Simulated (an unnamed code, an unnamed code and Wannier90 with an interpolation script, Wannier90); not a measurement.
# From a coarse GW mesh to bands everywhere: PbClF (Matlockite), part 3 of 3

Wanted: quasiparticle gap and band widths of PbClF (Matlockite) over the whole zone.

unnamed code; LDA, Wannier functions and G0W0, plane waves, PAW. Known limits of the many-body steps: not at the basis limit; no spin-orbit coupling; coarse k mesh.

So far. Step 4 (Wannier functions by Wannier90 (Cl:3p F:2p Pb:6p) on …): Near the gap the model misses directly solved bands by 0.6 meV r.m.s. and by 6 meV at most in the window tested. This tests the starting bands, not the corrections carried with them. Step 5 (G0W0 at every point of the mesh: 4×4×2 mesh, 458 empty …): The gap on the mesh goes from 3.10 eV to 4.83 eV, a correction of +1.73 eV.

## (6) Interpolating the corrections

A script adds the corrections, carried to the Wannier functions and back, to the LDA levels, along the path and on a 13×13×9 mesh.

```
G0W0 gap over the zone     : 4.764 eV
conduction bottom at       : Z
starting gap over the zone : 3.098 eV
least direct G0W0 gap      : 4.825 eV
G0W0 gap on the mesh       : 4.825 eV
valence width, start       : 4.417 eV
valence width, G0W0        : 4.482 eV
gap by a rigid shift       : 4.825 eV
```

Levels solved directly plus the interpolated quasiparticle correction. Limits: finite bands, cutoff and mesh; no spin-orbit coupling; coarse k mesh. Quasiparticle bands along the path, in eV, zero at the valence-band top of each set:

```tsv
point	band 25	band 26	band 27	band 28	band 29	band 30
Γ	-1.53	-1.03	-1.03	-0.39	5.76	6.99
halfway	-0.94	-0.94	-0.40	-0.29	6.26	7.02
X	-0.99	-0.99	-0.10	-0.10	5.98	5.98
halfway	-0.94	-0.94	-0.63	-0.63	6.64	6.64
M	-1.17	-1.17	-0.59	-0.59	6.61	6.61
halfway	-1.10	-0.66	-0.50	-0.29	6.26	7.16
Γ	-1.53	-1.03	-1.03	-0.39	5.76	6.99
halfway	-1.43	-0.91	-0.91	-0.22	5.24	6.68
Z	-1.09	-0.83	-0.83	-0.06	4.77	6.36
halfway	-1.08	-0.82	-0.35	-0.33	5.73	6.18
R	-0.92	-0.92	-0.13	-0.13	5.72	5.72
halfway	-1.01	-1.01	-0.69	-0.69	5.85	5.85
A	-1.89	-1.89	-1.13	-1.13	6.64	6.64
halfway	-1.09	-0.80	-0.61	-0.28	5.50	7.12
Z	-1.09	-0.83	-0.83	-0.06	4.77	6.36
jump to X	-0.99	-0.99	-0.10	-0.10	5.98	5.98
halfway	-0.99	-0.99	-0.11	-0.11	5.85	5.85
R	-0.92	-0.92	-0.13	-0.13	5.72	5.72
jump to M	-1.17	-1.17	-0.59	-0.59	6.61	6.61
halfway	-1.41	-1.41	-0.82	-0.82	6.62	6.62
A	-1.89	-1.89	-1.13	-1.13	6.64	6.64
```

The same for LDA:

```tsv
point	band 25	band 26	band 27	band 28	band 29	band 30
Γ	-1.41	-0.94	-0.94	-0.33	4.07	5.16
X	-0.88	-0.88	-0.15	-0.15	4.28	4.28
M	-1.10	-1.10	-0.53	-0.53	4.85	4.85
Γ	-1.41	-0.94	-0.94	-0.33	4.07	5.16
Z	-1.06	-0.74	-0.74	0.00	3.10	4.60
R	-0.84	-0.84	-0.18	-0.18	4.04	4.04
A	-1.83	-1.83	-0.99	-0.99	4.91	4.91
Z	-1.06	-0.74	-0.74	0.00	3.10	4.60
X	-0.88	-0.88	-0.15	-0.15	4.28	4.28
R	-0.84	-0.84	-0.18	-0.18	4.04	4.04
M	-1.10	-1.10	-0.53	-0.53	4.85	4.85
A	-1.83	-1.83	-0.99	-0.99	4.91	4.91
```

Minima of the lowest conduction band, from levels solved directly at the displaced points, plus the interpolated correction; masses are left empty at degenerate points, on flat bands and where the interpolated correction rules the curvature; G0W0 masses are rough. Conduction valleys, by row:

```tsv
point	k (reciprocal lattice)	valleys in the zone	G0W0 level above the valence top (eV)	LDA level above the valence top (eV)	G0W0 principal masses (m_e)	LDA principal masses (m_e)
Z	0.000 0.000 -0.500	1	4.764	3.098	0.321 0.480 0.480	0.330 0.501 0.501
-	0.302 0.302 0.500	4	5.331	3.637	0.250 0.395 1.174	0.278 0.414 1.052
-	-0.000 0.432 -0.500	4	5.617	3.952	0.393 0.688 1.302	0.456 0.735 1.314
```

Second differences of levels solved directly at the displaced points, plus the interpolated correction, at the quasiparticle band edges; no spin-orbit coupling; left empty where the band is flat or the interpolated correction rules the curvature. Effective masses, by row:

```tsv
carrier	point	Cartesian direction	band	LDA mass (m_e)	G0W0 mass (m_e)
hole	-0.000 0.410 -0.500	100	28	0.697	0.557
hole	-0.000 0.410 -0.500	010	28	0.681	0.532
hole	-0.000 0.410 -0.500	110	28	0.688	0.544
hole	-0.000 0.410 -0.500	111	28	1.039	0.799
electron	Z	100	29	0.501	0.48
electron	Z	010	29	0.501	0.48
electron	Z	001	29	0.329	0.32
electron	Z	110	29	0.501	0.48
electron	Z	111	29	0.427	0.411
```

The density of states has structure finer than the step of the table below, so its rows give means over 0.5 eV, whole bins alone (the curve runs from -5 to 7.1 eV). Peaks (eV: height): G0W0 -4.30: 7.31, -2.80: 9.21, -1.00: 9.93, -0.30: 7.09; LDA -4.20: 7.37, -2.70: 9.48, -0.90: 9.93, -0.30: 7.47, 6.40: 6.58.

Wannier model on a dense mesh, Gaussian width 0.15 eV. Limits: finite bands, cutoff and mesh; no spin-orbit coupling; coarse k mesh. The density of states by energy, zero at the valence-band top of each set; means over each step; values in states/eV/cell:

```tsv
energy (eV)	G0W0	LDA
-4.5	2.96	1.94
-4.0	4.81	5.28
-3.5	4.58	4.31
-3.0	7.18	7.06
-2.5	4.78	5.50
-2.0	2.47	2.01
-1.5	4.80	4.41
-1.0	8.56	8.50
-0.5	5.95	7.09
0.0	1.90	1.89
0.5	0.00263	0.00117
1.0	0	0
1.5	0	0
2.0	0	0
2.5	0	0
3.0	0	0.0266
3.5	0	0.301
4.0	0	2.01
4.5	0.00500	3.23
5.0	0.129	2.99
5.5	1.09	4.70
6.0	2.84	5.79
6.5	2.82	4.48
```

Corrections by starting level (eV, on the run's own energy scale, so only their differences matter):

```tsv
start	correction
-4.38	−0.92
-4.14	−0.90
-3.57	−0.91
-3.07	−0.88
-2.80	−0.92
-2.61	−0.82
-1.99	−0.95
-1.63	−0.95
-0.99	−0.98
-0.84	−0.92
-0.64	−0.82
-0.25	−0.87
-0.15	−0.78
3.10	+0.83
4.13	+0.88
5.22	+0.96
5.56	+1.02
6.32	+1.04
```

## (7) LDA+SOC bands, for comparison

Spin-orbit coupling can split or shift the edges; a non-collinear run measures by how much.

This step: DFT, LDA with spin-orbit coupling, plane waves, PAW.

Input file input.yaml:

```yaml
crystal:
  lattice:
    - [4.106, 0.0, 0.0]
    - [0.0, 4.106, 0.0]
    - [0.0, 0.0, 7.23]
  atoms:
    - { symbol: Pb, position: [0.0, 0.5, 0.2] }
    - { symbol: Pb, position: [0.5, 0.0, 0.8] }
    - { symbol: Cl, position: [0.0, 0.5, 0.65] }
    - { symbol: Cl, position: [0.5, 0.0, 0.35] }
    - { symbol: F, position: [0.0, 0.0, 0.0] }
    - { symbol: F, position: [0.5, 0.5, 0.0] }
kpoints:
  mp_grid: { grid: [4, 4, 2] }
  band_path:
    path:
      - [[0.0, 0.0, 0.0], [0.0, 0.5, 0.0], [0.5, 0.5, 0.0], [0.0, 0.0, 0.0], [0.0, 0.0, 0.5], [0.0, 0.5, 0.5], [0.5, 0.5, 0.5], [0.0, 0.0, 0.5]]
      - [[0.0, 0.5, 0.0], [0.0, 0.5, 0.5]]
      - [[0.5, 0.5, 0.0], [0.5, 0.5, 0.5]]
    npoints: 10
hamiltonian:
  xc: lda
scf:
  occupations: { method: fermi_dirac, width: 0.02 }
  n_extra_bands: 12
magnetization:
  noncollinear: true
  spin_orbit: true
output:
  eigenvalues: true
  forces: true
  stress: true
```

Launch:

```bash
> dft run input.yaml --threads 4 --pin off --max-ram 18432MiB --backend cpu --events-out ev --progress --plain --runs-dir out
```

Numbers of over 12 decimals in the logs are rounded to 6 here.

What it wrote:

```text
[...]
non-collinear run that drives no moment, with spin-orbit: no starting moment large enough to seed its density (crystal.atoms[].spin), no starting occupations that ask for one, no magnetisation constraint and no magnetic field, so the semilocal B_xc is pinned to zero
Crystal: 6 atoms, lattice volume = 121.892 Å³
Basis set: ecut = 420 eV, 2385 PW (Γ)
Bands: 68, of which v1, the nominal top of the filled ones, is band 56 counted from 1 (55 counted from 0)
Symmetry: 16 space group operations + 16 with time reversal
[...]
k-points: 12 of 32
Projection manifold: j_resolved (fully-relativistic pseudo-atomic orbitals)
[...]
SCF iter   1: F=—  HF=-26964.093723 eV  |F-HF|=—  |Δ(HF+E_count)|=         —  Δρ=1.43e-1  dr2=3.41e1  dr2_m=0.00e0 (ungated)  ethr=3.10e-3  |M|=0.00e0 ∫|m|=0.00e0 μB  |m|>n=0.0e0 m-floor=0.0e0 τ_xc=0.0e0  β_m=0.30  ⟨swp⟩=7.7  Hψ=1963  notcnv=0
[...]
spin=Noncollinear: Resta preconditioning applied to the charge; magnetization (m_x, m_y, m_z) channels mix plain (no charge-response kernel on spin).
SCF iter   2: F=—  HF=-26958.936263 eV  |F-HF|=—  |Δ(HF+E_count)|=    5.16e0  Δρ=2.78e-2  dr2=1.84e0  dr2_m=0.00e0 (ungated)  ethr=3.10e-3  |M|=0.00e0 ∫|m|=0.00e0 μB  |m|>n=0.0e0 m-floor=0.0e0 τ_xc=0.0e0  β_m=0.31  ⟨swp⟩=3.8  Hψ=894  notcnv=0  defer=96
[...]
SCF iter   9: F=-26958.486393 eV  HF=-26958.486393 eV  |F-HF|=1.36e-8  |Δ(HF+E_count)|=   2.09e-8  Δρ=5.13e-6  dr2=4.00e-8  dr2_m=0.00e0 (ungated)  ethr=1.79e-10  |M|=0.00e0 ∫|m|=0.00e0 μB  |m|>n=0.0e0 m-floor=0.0e0 τ_xc=0.0e0  ⟨swp⟩=13.4  Hψ=2384  notcnv=0
SCF 1 converged in 9 iterations: F = -26958.486393 eV  dr2 = 4.00e-8
[...]
SCF converged after 9 iterations
Magnetization: |M| = 0.0000 μB,  M = (+0.0000, +0.0000, +0.0000) μB
Absolute magnetization: 0.0000 μB (∫|m|)
  site 0: m = (+0.0000, +0.0000, +0.0000) μB, |m| = 0.0000 μB  (R = 1.04 Å)
  site 1: m = (+0.0000, +0.0000, +0.0000) μB, |m| = 0.0000 μB  (R = 1.04 Å)
  site 2: m = (+0.0000, +0.0000, +0.0000) μB, |m| = 0.0000 μB  (R = 1.28 Å)
  site 3: m = (+0.0000, +0.0000, +0.0000) μB, |m| = 0.0000 μB  (R = 1.28 Å)
  site 4: m = (+0.0000, +0.0000, +0.0000) μB, |m| = 0.0000 μB  (R = 1.04 Å)
  site 5: m = (+0.0000, +0.0000, +0.0000) μB, |m| = 0.0000 μB  (R = 1.04 Å)
Free energy (F): -26958.486393 eV
[...]
Internal energy: -26958.486393 eV  (E = F + TS)
E sigma→0 (E₀):  -26958.486393 eV
Fermi energy:    6.769020 eV
[...]
--- Forces (eV/Å), atoms counted from 1 ---
  atom   1  Pb    -0.00000000     0.00000000     0.20097252
  atom   2  Pb     0.00000000     0.00000000    -0.20097252
  atom   3  Cl    -0.00000000     0.00000000     0.07047633
  atom   4  Cl     0.00000000     0.00000000    -0.07047633
  atom   5  F     -0.00000000     0.00000000    -0.00000000
  atom   6  F      0.00000000     0.00000000     0.00000000
  max |Σ_I F_I| component: 3.47e-18 eV/Å
--- Stress (GPa, compression-positive) ---
       -3.934434      -0.000000       0.000000
       -0.000000      -3.934434       0.000000
        0.000000       0.000000      -3.051326
  P = ⅓ Tr σ = -3.6401 GPa (-36.401 kbar)
--- Band table (eV; the first three rows and the last of 12) ---
  k-point 0: bands = [... 52 lower, 4.4907, 4.4907, 5.0386, 5.0386, 9.0653, 9.0653, 9.5973, 9.5973, ... 8 higher]
  k-point 1: bands = [... 52 lower, 4.6673, 4.6673, 5.3656, 5.3656, 8.1724, 8.1724, 9.3713, 9.3713, ... 8 higher]
  k-point 2: bands = [... 52 lower, 4.9807, 4.9807, 5.1202, 5.1202, 9.1372, 9.1372, 9.6802, 9.6802, ... 8 higher]
  k-point 11: bands = [... 52 lower, 4.3752, 4.3752, 4.3752, 4.3752, 9.6352, 9.6352, 9.6352, 9.6352, ... 8 higher]
```

The job ended after 46 s (4 threads of Arm Neoverse V1, shared host; peak memory 1.2 GiB; 2.8 min of CPU time).

This step gave:

```yaml
pressure: -3.640 GPa
filled_bands: 56
gap: 2.807 eV
valence_top_at: Z
conduction_bottom_at: Z
least_direct_gap: 2.807 eV
```

The gap stands −0.29 eV against LDA.

The electronic bands at the labelled points (eV, zero at the top of the highest nominally filled band):

```tsv
point	band 53	band 54	band 55	band 56	band 57	band 58	band 59	band 60
Γ	-0.87	-0.87	-0.33	-0.33	3.70	3.70	4.23	4.23
halfway	-0.38	-0.38	-0.25	-0.25	3.77	3.77	4.31	4.31
X	-0.14	-0.14	-0.14	-0.14	3.68	3.68	3.68	3.68
halfway	-0.65	-0.65	-0.62	-0.62	3.85	3.85	4.40	4.40
M	-0.53	-0.53	-0.53	-0.53	4.24	4.24	4.24	4.24
halfway	-0.48	-0.48	-0.30	-0.30	3.83	3.83	4.26	4.26
Γ	-0.87	-0.87	-0.33	-0.33	3.70	3.70	4.23	4.23
halfway	-0.77	-0.77	-0.16	-0.16	3.23	3.23	4.16	4.16
Z	-0.70	-0.70	0.00	0.00	2.81	2.81	4.01	4.01
halfway	-0.35	-0.35	-0.27	-0.27	3.42	3.42	4.04	4.04
R	-0.17	-0.17	-0.17	-0.17	3.50	3.50	3.50	3.50
halfway	-0.70	-0.70	-0.62	-0.62	3.40	3.40	4.05	4.05
A	-0.99	-0.99	-0.99	-0.99	4.27	4.27	4.27	4.27
halfway	-0.56	-0.56	-0.29	-0.29	3.29	3.29	4.24	4.24
Z	-0.70	-0.70	0.00	0.00	2.81	2.81	4.01	4.01
jump to X	-0.14	-0.14	-0.14	-0.14	3.68	3.68	3.68	3.68
halfway	-0.16	-0.16	-0.16	-0.16	3.59	3.59	3.59	3.59
R	-0.17	-0.17	-0.17	-0.17	3.50	3.50	3.50	3.50
jump to M	-0.53	-0.53	-0.53	-0.53	4.24	4.24	4.24	4.24
halfway	-0.74	-0.74	-0.74	-0.74	4.26	4.26	4.26	4.26
A	-0.99	-0.99	-0.99	-0.99	4.27	4.27	4.27	4.27
```

## (8) Outcome

```json
{"LDA gap": "3.10 eV", "G0W0 gap over the zone": "4.76 eV, indirect", "least direct G0W0 gap, in the model": "4.83 eV", "with the spin-orbit change": "4.47 eV", "GW settings": "4×4×2 mesh, 458 empty bands, screening to 140 eV", "known limits": "not at the basis limit; no spin-orbit coupling; coarse k mesh"}
```

The Wannier model follows the LDA bands to under 1 meV r.m.s. near the gap. The G0W0 gap over the zone is 4.76 eV, indirect, from k = (0.000, 0.410, -0.500) to Z; on the mesh alone it is 4.83 eV, and a rigid shift of the LDA bands would give 4.83 eV. The valence width in the model goes from 4.42 eV to 4.48 eV. At the band edge the lightest electron mass is 0.33 m_e at the start and 0.32 m_e in G0W0; the G0W0 masses rest on corrections from the 4×4×2 mesh alone and are rough. LDA+SOC gives a gap of 2.81 eV on the same path, a spin-orbit change of −0.29 eV that would bring the G0W0 gap to 4.47 eV. Bands and cutoff are finite, so the gap is not at the basis limit. The miss can reach some tenths of an eV and take either sign; the mesh is an error of its own. Above the frozen window of the model the interpolated levels need not meet the computed ones, even at points of the mesh. The 4×4×2 mesh is coarse for this cell (its supercell is 14 Å along the shortest edge). The RPA ε∞ on it, from the LDA start, is 4.29 and 4.77; such meshes misread the long-range screening, most where the gap is narrow. Where an edge is built on 6p states of lead, bismuth or thallium, scalar-relativistic gaps usually stand too wide, by a few tenths to over one eV.

[Paths, hosts, dates, memory and timing lines, banners, echoed tables and standing remarks are left out of the program output.]

[Logs are printed without paths, hosts, clocks, repeated set-up lines and the standing remarks that a program may print on its own settings, such as how far it seeks lower states.]

[Runs of the session that timed out or met a known fault of the program may be left out.]

[Hosts, paths, dates, database ids (printed as entryN), source tags and the programs' standing remarks are cut or masked in the printed files.]
